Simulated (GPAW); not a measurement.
Planning a run of GPAW 26.7.0 on MoS2. The input:

```python
import json
import numpy as np
from gpaw.mpi import world
from gpaw.response.g0w0 import G0W0

gw = G0W0('full.gpw',
    filename='gw',
    kpts=[0, 12],
    bands=(11, 15),
    ecut=24,
    nbands=32,
    truncation='2D',
    integrate_gamma='sphere',
    q0_correction=True,
    frequencies={'type': 'nonlinear', 'domega0': 0.15, 'omega2': 15.0},
    eta=0.1,
    nblocksmax=True)
gw.calculate()
res = {mode: {k: v for k, v in r.items() if k != 'sigma_eskwn'}
       for mode, r in gw.all_results.items()}

if world.rank == 0:
    with open('result.json', 'w') as f:
        json.dump(res, f, default=lambda x: x.tolist())
```

The database entry behind the starting cell differs from later determinations by our own check (about 0.3 % long), so it need not match the best structure at ambient conditions.

```sh
mpirun -n 4 gpaw python run.py
```

The stored states that it reads are on a 15×15×1 mesh. The cell holds 3 atoms: 1 Mo and 2 S. Cell: a = 3.169 Å, b = 3.169 Å, c = 14.100 Å, α = 90.0°, β = 90.0°, γ = 120.0°. It derives from MoS2. Vacuum lies along c.

How long will it take on 4 MPI ranks of Arm Neoverse V2, shared host, and how much memory?

It took 2 min; on shared hardware allow 61 s to 4 min. Peak host memory was 2.3 GiB.

The screening grows as filled bands × empty bands × pairs of k points, times the square of the screening basis for the matrix.

[Paths, hosts, dates, memory and timing lines, banners, echoed tables and standing remarks are left out of the program output.]

[Logs are printed without paths, hosts, clocks, repeated set-up lines and the standing remarks that a program may print on its own settings, such as how far it seeks lower states.]

[Runs of the session that timed out or met a known fault of the program may be left out.]

[Hosts, paths, dates, database ids (printed as entryN), source tags and the programs' standing remarks are cut or masked in the printed files.]
